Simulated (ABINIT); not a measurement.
**A GW run on WS2 (Tungstenite) in ABINIT, with inputs changed**

A base run on WS2 (Tungstenite), then changed inputs.

Main program and level: ABINIT 10.8.3; PBEsol and many-body steps on it, plane waves.

The database entry behind the starting cell differs from later determinations by our own check (an axis about 1.4 % long against later determinations), so it need not match the best structure at ambient conditions.

## 1. Starting point

The structure is hexagonal, space group P6_3/mmc (No. 194). The conventional cell has a = 3.180 Å, b = 3.180 Å, c = 12.500 Å, α = 90.00°, β = 90.00°, γ = 120.00°. W has 6 S at 2.41 Å nearest. S has 3 W at 2.41 Å nearest. Farther neighbours and most contacts between anions are not listed.

The cell and positions come from the Crystallography Open Database and are kept as given unless a step says otherwise. Spin-orbit coupling is left out unless a step names it.

## 2. Screening, 3×3×1 mesh, 77 bands, screening to 87.1 eV

This step: ABINIT 10.8.3; RPA screening on PBEsol, plane waves, norm-conserving pseudopotentials.

The RPA dielectric matrix is built and inverted for each q.

Contents of run.abi:

```
acell 3*1.0 Angstrom
rprim 
  3.179999999980 0.000000000005 0.000000000000
  -1.589999999994 2.753960784015 0.000000000000
  0.000000000000 0.000000000000 12.500000000000
ntypat 2
znucl 74 16
natom 6
typat 1 1 2 2 2 2
xred 
  0.333333333333 0.666666666667 0.250000000000
  0.666666666667 0.333333333333 0.750000000000
  0.333333333333 0.666666666667 0.625000000000
  0.666666666667 0.333333333333 0.125000000000
  0.333333333333 0.666666666667 0.875000000000
  0.666666666667 0.333333333333 0.375000000000
pp_dirpath "pseudos"
pseudos "W.upf, S.upf"
ecut 31
ngkpt 3 3 1
nshiftk 1
shiftk 0 0 0
kptopt 1
chksymbreak 0
istwfk *1
occopt 1
irdwfk 1
optdriver 3
nband 77
ecuteps 3.2
inclvkb 2
awtr 1
symchi 1
indata_prefix "in"
outdata_prefix "out"
tmpdata_prefix "tmp"
```

The run is started by

```bash
OMP_NUM_THREADS=1 mpirun -n 4 abinit run.abi > log
```

Output:

```text
.Version 10.8.3 of ABINIT. v10.8.2 released Aug 2026.

 Symmetries : space group P6_3/m m c (#194); Bravais hP (primitive hexag.)
[... echo of the input left out ...]
== DATASET  1 ==================================================================
-   mpi_nproc: 4, omp_nthreads: 1 (-1 if OMP is not activated)

--- !DatasetInfo
iteration_state: {dtset: 1, }
dimensions: {natom: 6, nkpt: 3, mband: 77, nsppol: 1, nspinor: 1, nspden: 1, mpw: 6137, }
cutoff_energies: {ecut:  31.0, pawecutdg:  -1.0, }
electrons: {nelect:   5.20000000E+01, charge:   0.00000000E+00, occopt:   1.00000000E+00, tsmear:   1.00000000E-02, }

 SCREENING: Calculation of the susceptibility and dielectric matrices

 Based on a program developped by R.W. Godby, V. Olevano, G. Onida, and L. Reining.
 Incorporated in ABINIT by V. Olevano, G.-M. Rignanese, and M. Torrent.
.Using double precision arithmetic ; gwpc =  8

[... cell and pseudopotentials left out ...]
--------------------------------------------------------------------------------

 ==== K-mesh for the wavefunctions ====
 Number of points in the irreducible wedge :     3
[... list of points left out ...]
 Together with 24 symmetry operations and time-reversal symmetry
 yields     9 points in the full Brillouin Zone.

 ==== Q-mesh for the screening function ====
 Number of points in the irreducible wedge :     3
[... list of points left out ...]
 Together with 24 symmetry operations and time-reversal symmetry
 yields     9 points in the full Brillouin Zone.

 setmesh: FFT mesh size selected  =    18x   18x   80
          total number of points  =        25920

 vcoul_init : cutoff-mode = AUXILIARY_FUNCTION
 q-points for optical limit:   1
     1)      0.000010    0.000020    0.000030

- screening: taking advantage of time-reversal symmetry
- Maximum band index for partially occupied states nbvw = 26
- Remaining bands to be divided among processors   nbcw = 51
- Number of bands treated by each node ~12

 Number of electrons calculated from density =   52.0000; Expected =   52.0000
 average of density, n =  0.070390
 r_s =    1.5024
 omega_plasma =   25.5924 [eV]

 calculating chi0 at frequencies [eV] :
  1    0.000000E+00    0.000000E+00
  2    0.000000E+00    2.559243E+01

--------------------------------------------------------------------------------
  q-point number  1        q = ( 0.000000, 0.000000, 0.000000) [r.l.u.]
--------------------------------------------------------------------------------
[... chi0 elements left out ...]
 For q-point:  0.000010 0.000020 0.000030
  dielectric constant =  18.5958
  dielectric constant without local fields =  20.5516

  Average fulfillment of the sum rule on Im[epsilon] for q-point    1 :     66.64  [%]
[... wings left out ...]
  q-point number  2        q = ( 0.333333, 0.000000, 0.000000) [r.l.u.]
--------------------------------------------------------------------------------
[... chi0 elements left out ...]
  Average fulfillment of the sum rule on Im[epsilon] for q-point    2 :     58.68  [%]

 [... 1 further q-points ...]
```

Run time: 13 s. Hardware: 4 MPI ranks of Arm Neoverse V1, shared host; peak memory 0.79 GiB.

This step gave:

```yaml
eps_infinity_with_local_fields_on_this_mesh_along_the_program_s_q_direction: 18.60
the_same_without_local_fields: 20.55
plasma_frequency: 25.59 eV
plane_waves_in_the_screening_matrix: 217
```

Local fields lower ε∞ by 10 %. On a Γ-centred mesh this coarse the value itself is usually too large, while a short band sum pulls it down.

## 3. Base

The self-energy is evaluated for the states that the input lists, and the levels follow from it, in one-shot runs by the linearised quasiparticle equation.

This step: G0W0 on PBEsol, plane waves, norm-conserving pseudopotentials.

run.abi: that of step 2 with these lines changed.

```diff
@@ -27,8 +27,17 @@
 irdwfk 1
-optdriver 3
+optdriver 4
 nband 77
+gwcalctyp 0
+ecutsigx 31
+symsigma 1
+nkptgw 2
+kptgw 
+  0.0000000000 0.0000000000 0.0000000000
+  0.3333333333 0.3333333333 0.0000000000
+bdgw 
+  25 28
+  25 28
 ecuteps 3.2
-inclvkb 2
-awtr 1
-symchi 1
+irdscr 1
+ppmodel 1
 indata_prefix "in"
```

Output:

```text
.Version 10.8.3 of ABINIT. v10.8.2 released Aug 2026.

 Symmetries : space group P6_3/m m c (#194); Bravais hP (primitive hexag.)
[... echo of the input left out ...]
== DATASET  1 ==================================================================
-   mpi_nproc: 4, omp_nthreads: 1 (-1 if OMP is not activated)

--- !DatasetInfo
iteration_state: {dtset: 1, }
dimensions: {natom: 6, nkpt: 3, mband: 77, nsppol: 1, nspinor: 1, nspden: 1, mpw: 6137, }
cutoff_energies: {ecut:  31.0, pawecutdg:  -1.0, }
electrons: {nelect:   5.20000000E+01, charge:   0.00000000E+00, occopt:   1.00000000E+00, tsmear:   1.00000000E-02, }

 SIGMA: Calculation of the GW corrections

 Based on a program developped by R.W. Godby, V. Olevano, G. Onida, and L. Reining.
 Incorporated in ABINIT by V. Olevano, G.-M. Rignanese, and M. Torrent.
.Using double precision arithmetic ; gwpc =  8

[... cell and pseudopotentials left out ...]
--------------------------------------------------------------------------------

 ==== K-mesh for the wavefunctions ====
 Number of points in the irreducible wedge :     3
[... list of points left out ...]
 Together with 24 symmetry operations and time-reversal symmetry
 yields     9 points in the full Brillouin Zone.

 ==== Q-mesh for screening function ====
 Number of points in the irreducible wedge :     3
[... list of points left out ...]
 Together with 24 symmetry operations and time-reversal symmetry
 yields     9 points in the full Brillouin Zone.

 vcoul_init : cutoff-mode = AUXILIARY_FUNCTION
 q-points for optical limit:   1
     1)      0.000010    0.000020    0.000030
 setmesh: FFT mesh size selected  =    27x   27x  120
          total number of points  =        87480

 Number of electrons calculated from density =   52.0000; Expected =   52.0000
 average of density, n =  0.070390
 r_s =    1.5024
 omega_plasma =   25.5924 [eV]

 === KS Band Gaps ===
  >>>> For spin  1
   Minimum direct gap =   1.7224 [eV], located at k-point      :   0.3333  0.3333  0.0000
   Fundamental gap    =   1.1529 [eV], Top of valence bands at :   0.0000  0.0000  0.0000
                                       Bottom of conduction at :   0.3333  0.3333  0.0000
 SIGMA fundamental parameters:
 PLASMON POLE MODEL  1
 number of plane-waves for SigmaX                 6137
 number of plane-waves for SigmaC and W            217
 number of plane-waves for wavefunctions          6137
 number of bands                                    77
 number of independent spin polarizations            1
 number of spinorial components                      1
 number of k-points in IBZ                           3
 number of q-points in IBZ                           3
 number of symmetry operations                      24
 number of k-points in BZ                            9
 number of q-points in BZ                            9
 number of frequencies for dSigma/dE                 9
 frequency step for dSigma/dE [eV]                0.25
 number of omega for Sigma on real axis              0
 max omega for Sigma on real axis  [eV]           0.00
 zcut for avoiding poles [eV]                     0.10

 EPSILON^-1 parameters (SCR file):
 dimension of the eps^-1 matrix on file            217
 dimension of the eps^-1 matrix used               217
 number of plane-waves for wavefunctions          6137
 number of bands                                    77
 number of q-points in IBZ                           3
 number of frequencies                               2
 number of real frequencies                          1
 number of imag frequencies                          1

 matrix elements of self-energy operator (all in [eV])

 Perturbative Calculation

--- !SelfEnergy_ee
iteration_state: {dtset: 1, }
kpoint     : [   0.000,    0.000,    0.000, ]
spin       : 1
KS_gap     :    2.239
QP_gap     :    2.787
Delta_QP_KS:    0.548
data: !SigmaeeData |
     Band     E0 <VxcDFT>   SigX SigC(E0)      Z dSigC/dE  Sig(E)    E-E0       E
       25   7.902 -14.380 -15.533   1.851   0.789  -0.267 -13.829   0.551   8.453
       26   9.026 -15.482 -16.340   1.700   0.786  -0.272 -14.820   0.661   9.687
       27  11.265 -15.108 -10.283  -3.293   0.789  -0.267 -13.899   1.210  12.474
       28  11.265 -15.108 -10.283  -3.293   0.789  -0.267 -13.899   1.210  12.474

--- !SelfEnergy_ee
iteration_state: {dtset: 1, }
kpoint     : [   0.333,    0.333,    0.000, ]
spin       : 1
KS_gap     :    1.722
QP_gap     :    2.478
Delta_QP_KS:    0.755
data: !SigmaeeData |
     Band     E0 <VxcDFT>   SigX SigC(E0)      Z dSigC/dE  Sig(E)    E-E0       E
       25   8.280 -15.055 -16.276   2.025   0.789  -0.268 -14.421   0.634   8.915
       26   8.456 -15.432 -16.608   2.026   0.788  -0.270 -14.762   0.670   9.126
       27  10.179 -16.295 -11.197  -3.287   0.787  -0.271 -14.870   1.425  11.604
       28  10.179 -16.295 -11.197  -3.287   0.787  -0.271 -14.870   1.425  11.604

== END DATASET(S) ==============================================================
================================================================================

 -outvars: echo values of variables after computation  --------
           etotal      0.0000000000E+00
            nband          77
             nkpt           3
          spgroup         194
 [... the other variables as echoed above ...]

 Calculation completed.
```

The job ended after 5.8 s (4 MPI ranks; peak memory 0.2 GiB).

This step gave:

```
G0W0 gap on the points computed              : 1.917 eV
starting gap on the mesh                     : 1.153 eV
k of the valence top                         : 0, 0, 0
k of the conduction bottom                   : 0.3333, 0.3333, 0
Z at the valence top                         : 0.786
Z at the conduction bottom                   : 0.787
least direct G0W0 gap on the computed points : 2.478 eV
```

The gap on the mesh goes from 1.15 eV to 1.92 eV, a correction of +0.76 eV.

## 4. Smaller part of the screening matrix

run.abi: that of step 3 with these lines changed.

```diff
@@ -39,3 +39,3 @@
   25 28
-ecuteps 3.2
+ecuteps 1.6
 irdscr 1
```

Output:

```text
.Version 10.8.3 of ABINIT. v10.8.2 released Aug 2026.

 Symmetries : space group P6_3/m m c (#194); Bravais hP (primitive hexag.)
[... echo of the input left out ...]
== DATASET  1 ==================================================================
-   mpi_nproc: 4, omp_nthreads: 1 (-1 if OMP is not activated)

--- !DatasetInfo
iteration_state: {dtset: 1, }
dimensions: {natom: 6, nkpt: 3, mband: 77, nsppol: 1, nspinor: 1, nspden: 1, mpw: 6137, }
cutoff_energies: {ecut:  31.0, pawecutdg:  -1.0, }
electrons: {nelect:   5.20000000E+01, charge:   0.00000000E+00, occopt:   1.00000000E+00, tsmear:   1.00000000E-02, }

 SIGMA: Calculation of the GW corrections

 Based on a program developped by R.W. Godby, V. Olevano, G. Onida, and L. Reining.
 Incorporated in ABINIT by V. Olevano, G.-M. Rignanese, and M. Torrent.
.Using double precision arithmetic ; gwpc =  8

[... cell and pseudopotentials left out ...]
--------------------------------------------------------------------------------

 ==== K-mesh for the wavefunctions ====
 Number of points in the irreducible wedge :     3
[... list of points left out ...]
 Together with 24 symmetry operations and time-reversal symmetry
 yields     9 points in the full Brillouin Zone.

 ==== Q-mesh for screening function ====
 Number of points in the irreducible wedge :     3
[... list of points left out ...]
 Together with 24 symmetry operations and time-reversal symmetry
 yields     9 points in the full Brillouin Zone.

 vcoul_init : cutoff-mode = AUXILIARY_FUNCTION
 q-points for optical limit:   1
     1)      0.000010    0.000020    0.000030
 setmesh: FFT mesh size selected  =    27x   27x  120
          total number of points  =        87480

 Number of electrons calculated from density =   52.0000; Expected =   52.0000
[...]
number of omega for Sigma on real axis              0
 max omega for Sigma on real axis  [eV]           0.00
 zcut for avoiding poles [eV]                     0.10

 EPSILON^-1 parameters (SCR file):
 dimension of the eps^-1 matrix on file            217
 dimension of the eps^-1 matrix used                67
 number of plane-waves for wavefunctions          6137
 number of bands                                    77
 number of q-points in IBZ                           3
 number of frequencies                               2
 number of real frequencies                          1
 number of imag frequencies                          1

 matrix elements of self-energy operator (all in [eV])

 Perturbative Calculation

--- !SelfEnergy_ee
iteration_state: {dtset: 1, }
kpoint     : [   0.000,    0.000,    0.000, ]
spin       : 1
KS_gap     :    2.239
QP_gap     :    2.771
Delta_QP_KS:    0.532
data: !SigmaeeData |
     Band     E0 <VxcDFT>   SigX SigC(E0)      Z dSigC/dE  Sig(E)    E-E0       E
       25   7.902 -14.380 -15.533   1.849   0.795  -0.257 -13.826   0.554   8.456
       26   9.026 -15.482 -16.340   1.733   0.794  -0.259 -14.787   0.694   9.720
       27  11.265 -15.108 -10.283  -3.288   0.798  -0.254 -13.882   1.226  12.491
[...]
--- !SelfEnergy_ee
iteration_state: {dtset: 1, }
kpoint     : [   0.333,    0.333,    0.000, ]
spin       : 1
KS_gap     :    1.722
QP_gap     :    2.446
Delta_QP_KS:    0.724
data: !SigmaeeData |
     Band     E0 <VxcDFT>   SigX SigC(E0)      Z dSigC/dE  Sig(E)    E-E0       E
[...]
27  10.179 -16.295 -11.197  -3.287   0.793  -0.260 -14.858   1.437  11.616
       28  10.179 -16.295 -11.197  -3.287   0.793  -0.260 -14.858   1.437  11.616

== END DATASET(S) ==============================================================
================================================================================

 -outvars: echo values of variables after computation  --------
           etotal      0.0000000000E+00
            nband          77
             nkpt           3
          spgroup         194
 [... the other variables as echoed above ...]

 Calculation completed.
```

Elapsed: 4.7 s, on 4 MPI ranks; peak memory 0.2 GiB.

Numbers from this step:

```
G0W0 gap on the points computed              : 1.896 eV
starting gap on the mesh                     : 1.153 eV
k of the valence top                         : 0, 0, 0
k of the conduction bottom                   : 0.3333, 0.3333, 0
Z at the valence top                         : 0.794
Z at the conduction bottom                   : 0.793
least direct G0W0 gap on the computed points : 2.446 eV
```

## 5. Fewer bands in the self-energy

run.abi: that of step 4 with these lines changed.

```diff
@@ -28,3 +28,3 @@
 optdriver 4
-nband 77
+nband 36
 gwcalctyp 0
@@ -39,3 +39,3 @@
   25 28
-ecuteps 1.6
+ecuteps 3.2
 irdscr 1
```

Output:

```text
.Version 10.8.3 of ABINIT. v10.8.2 released Aug 2026.

 Symmetries : space group P6_3/m m c (#194); Bravais hP (primitive hexag.)
[... echo of the input left out ...]
== DATASET  1 ==================================================================
-   mpi_nproc: 4, omp_nthreads: 1 (-1 if OMP is not activated)

--- !DatasetInfo
iteration_state: {dtset: 1, }
dimensions: {natom: 6, nkpt: 3, mband: 36, nsppol: 1, nspinor: 1, nspden: 1, mpw: 6137, }
cutoff_energies: {ecut:  31.0, pawecutdg:  -1.0, }
electrons: {nelect:   5.20000000E+01, charge:   0.00000000E+00, occopt:   1.00000000E+00, tsmear:   1.00000000E-02, }

 SIGMA: Calculation of the GW corrections

 Based on a program developped by R.W. Godby, V. Olevano, G. Onida, and L. Reining.
 Incorporated in ABINIT by V. Olevano, G.-M. Rignanese, and M. Torrent.
.Using double precision arithmetic ; gwpc =  8

[... cell and pseudopotentials left out ...]
--------------------------------------------------------------------------------

 ==== K-mesh for the wavefunctions ====
 Number of points in the irreducible wedge :     3
[... list of points left out ...]
 Together with 24 symmetry operations and time-reversal symmetry
 yields     9 points in the full Brillouin Zone.

 ==== Q-mesh for screening function ====
 Number of points in the irreducible wedge :     3
[... list of points left out ...]
 Together with 24 symmetry operations and time-reversal symmetry
 yields     9 points in the full Brillouin Zone.

 vcoul_init : cutoff-mode = AUXILIARY_FUNCTION
 q-points for optical limit:   1
     1)      0.000010    0.000020    0.000030
 setmesh: FFT mesh size selected  =    27x   27x  120
          total number of points  =        87480

 Number of electrons calculated from density =   52.0000; Expected =   52.0000
[...]
number of omega for Sigma on real axis              0
 max omega for Sigma on real axis  [eV]           0.00
 zcut for avoiding poles [eV]                     0.10

 EPSILON^-1 parameters (SCR file):
 dimension of the eps^-1 matrix on file            217
 dimension of the eps^-1 matrix used               217
 number of plane-waves for wavefunctions          6137
 number of bands                                    77
 number of q-points in IBZ                           3
 number of frequencies                               2
 number of real frequencies                          1
 number of imag frequencies                          1

 matrix elements of self-energy operator (all in [eV])

 Perturbative Calculation

--- !SelfEnergy_ee
iteration_state: {dtset: 1, }
kpoint     : [   0.000,    0.000,    0.000, ]
spin       : 1
KS_gap     :    2.239
QP_gap     :    2.851
Delta_QP_KS:    0.612
data: !SigmaeeData |
     Band     E0 <VxcDFT>   SigX SigC(E0)      Z dSigC/dE  Sig(E)    E-E0       E
       25   7.902 -14.380 -15.533   2.888   0.807  -0.239 -12.980   1.400   9.303
       26   9.026 -15.482 -16.340   2.885   0.807  -0.240 -13.847   1.635  10.661
       27  11.265 -15.108 -10.283  -2.058   0.812  -0.232 -12.861   2.247  13.512
[...]
--- !SelfEnergy_ee
iteration_state: {dtset: 1, }
kpoint     : [   0.333,    0.333,    0.000, ]
spin       : 1
KS_gap     :    1.722
QP_gap     :    2.586
Delta_QP_KS:    0.863
data: !SigmaeeData |
     Band     E0 <VxcDFT>   SigX SigC(E0)      Z dSigC/dE  Sig(E)    E-E0       E
[...]
27  10.179 -16.295 -11.197  -2.137   0.807  -0.239 -13.906   2.389  12.568
       28  10.179 -16.295 -11.197  -2.137   0.807  -0.239 -13.906   2.389  12.568

== END DATASET(S) ==============================================================
================================================================================

 -outvars: echo values of variables after computation  --------
           etotal      0.0000000000E+00
            nband          36
             nkpt           3
          spgroup         194
 [... the other variables as echoed above ...]

 Calculation completed.
```

Run time: 5 s. Hardware: 4 MPI ranks; peak memory 0.2 GiB.

Numbers from this step:

```
G0W0 gap on the points computed              : 1.907 eV
starting gap on the mesh                     : 1.153 eV
k of the valence top                         : 0, 0, 0
k of the conduction bottom                   : 0.3333, 0.3333, 0
Z at the valence top                         : 0.807
Z at the conduction bottom                   : 0.807
least direct G0W0 gap on the computed points : 2.586 eV
```

[end of part 1 of 2]

[Paths, hosts, dates, memory and timing lines, banners, echoed tables and standing remarks are left out of the program output.]

[Logs are printed without paths, hosts, clocks, repeated set-up lines and the standing remarks that a program may print on its own settings, such as how far it seeks lower states.]

[Runs of the session that timed out or met a known fault of the program may be left out.]

[Hosts, paths, dates, database ids (printed as entryN), source tags and the programs' standing remarks are cut or masked in the printed files.]

[G0W0 gaps are taken among the corrected bands and points alone; a level outside them can change the order at an edge.]

[Where the unnamed code stands beside ABINIT at settings called matched, ABINIT's density can come from a denser mesh and the files from another edition; pairs whose starting gaps differed by over 0.03 eV were left out, so agreement reads better than it is.]
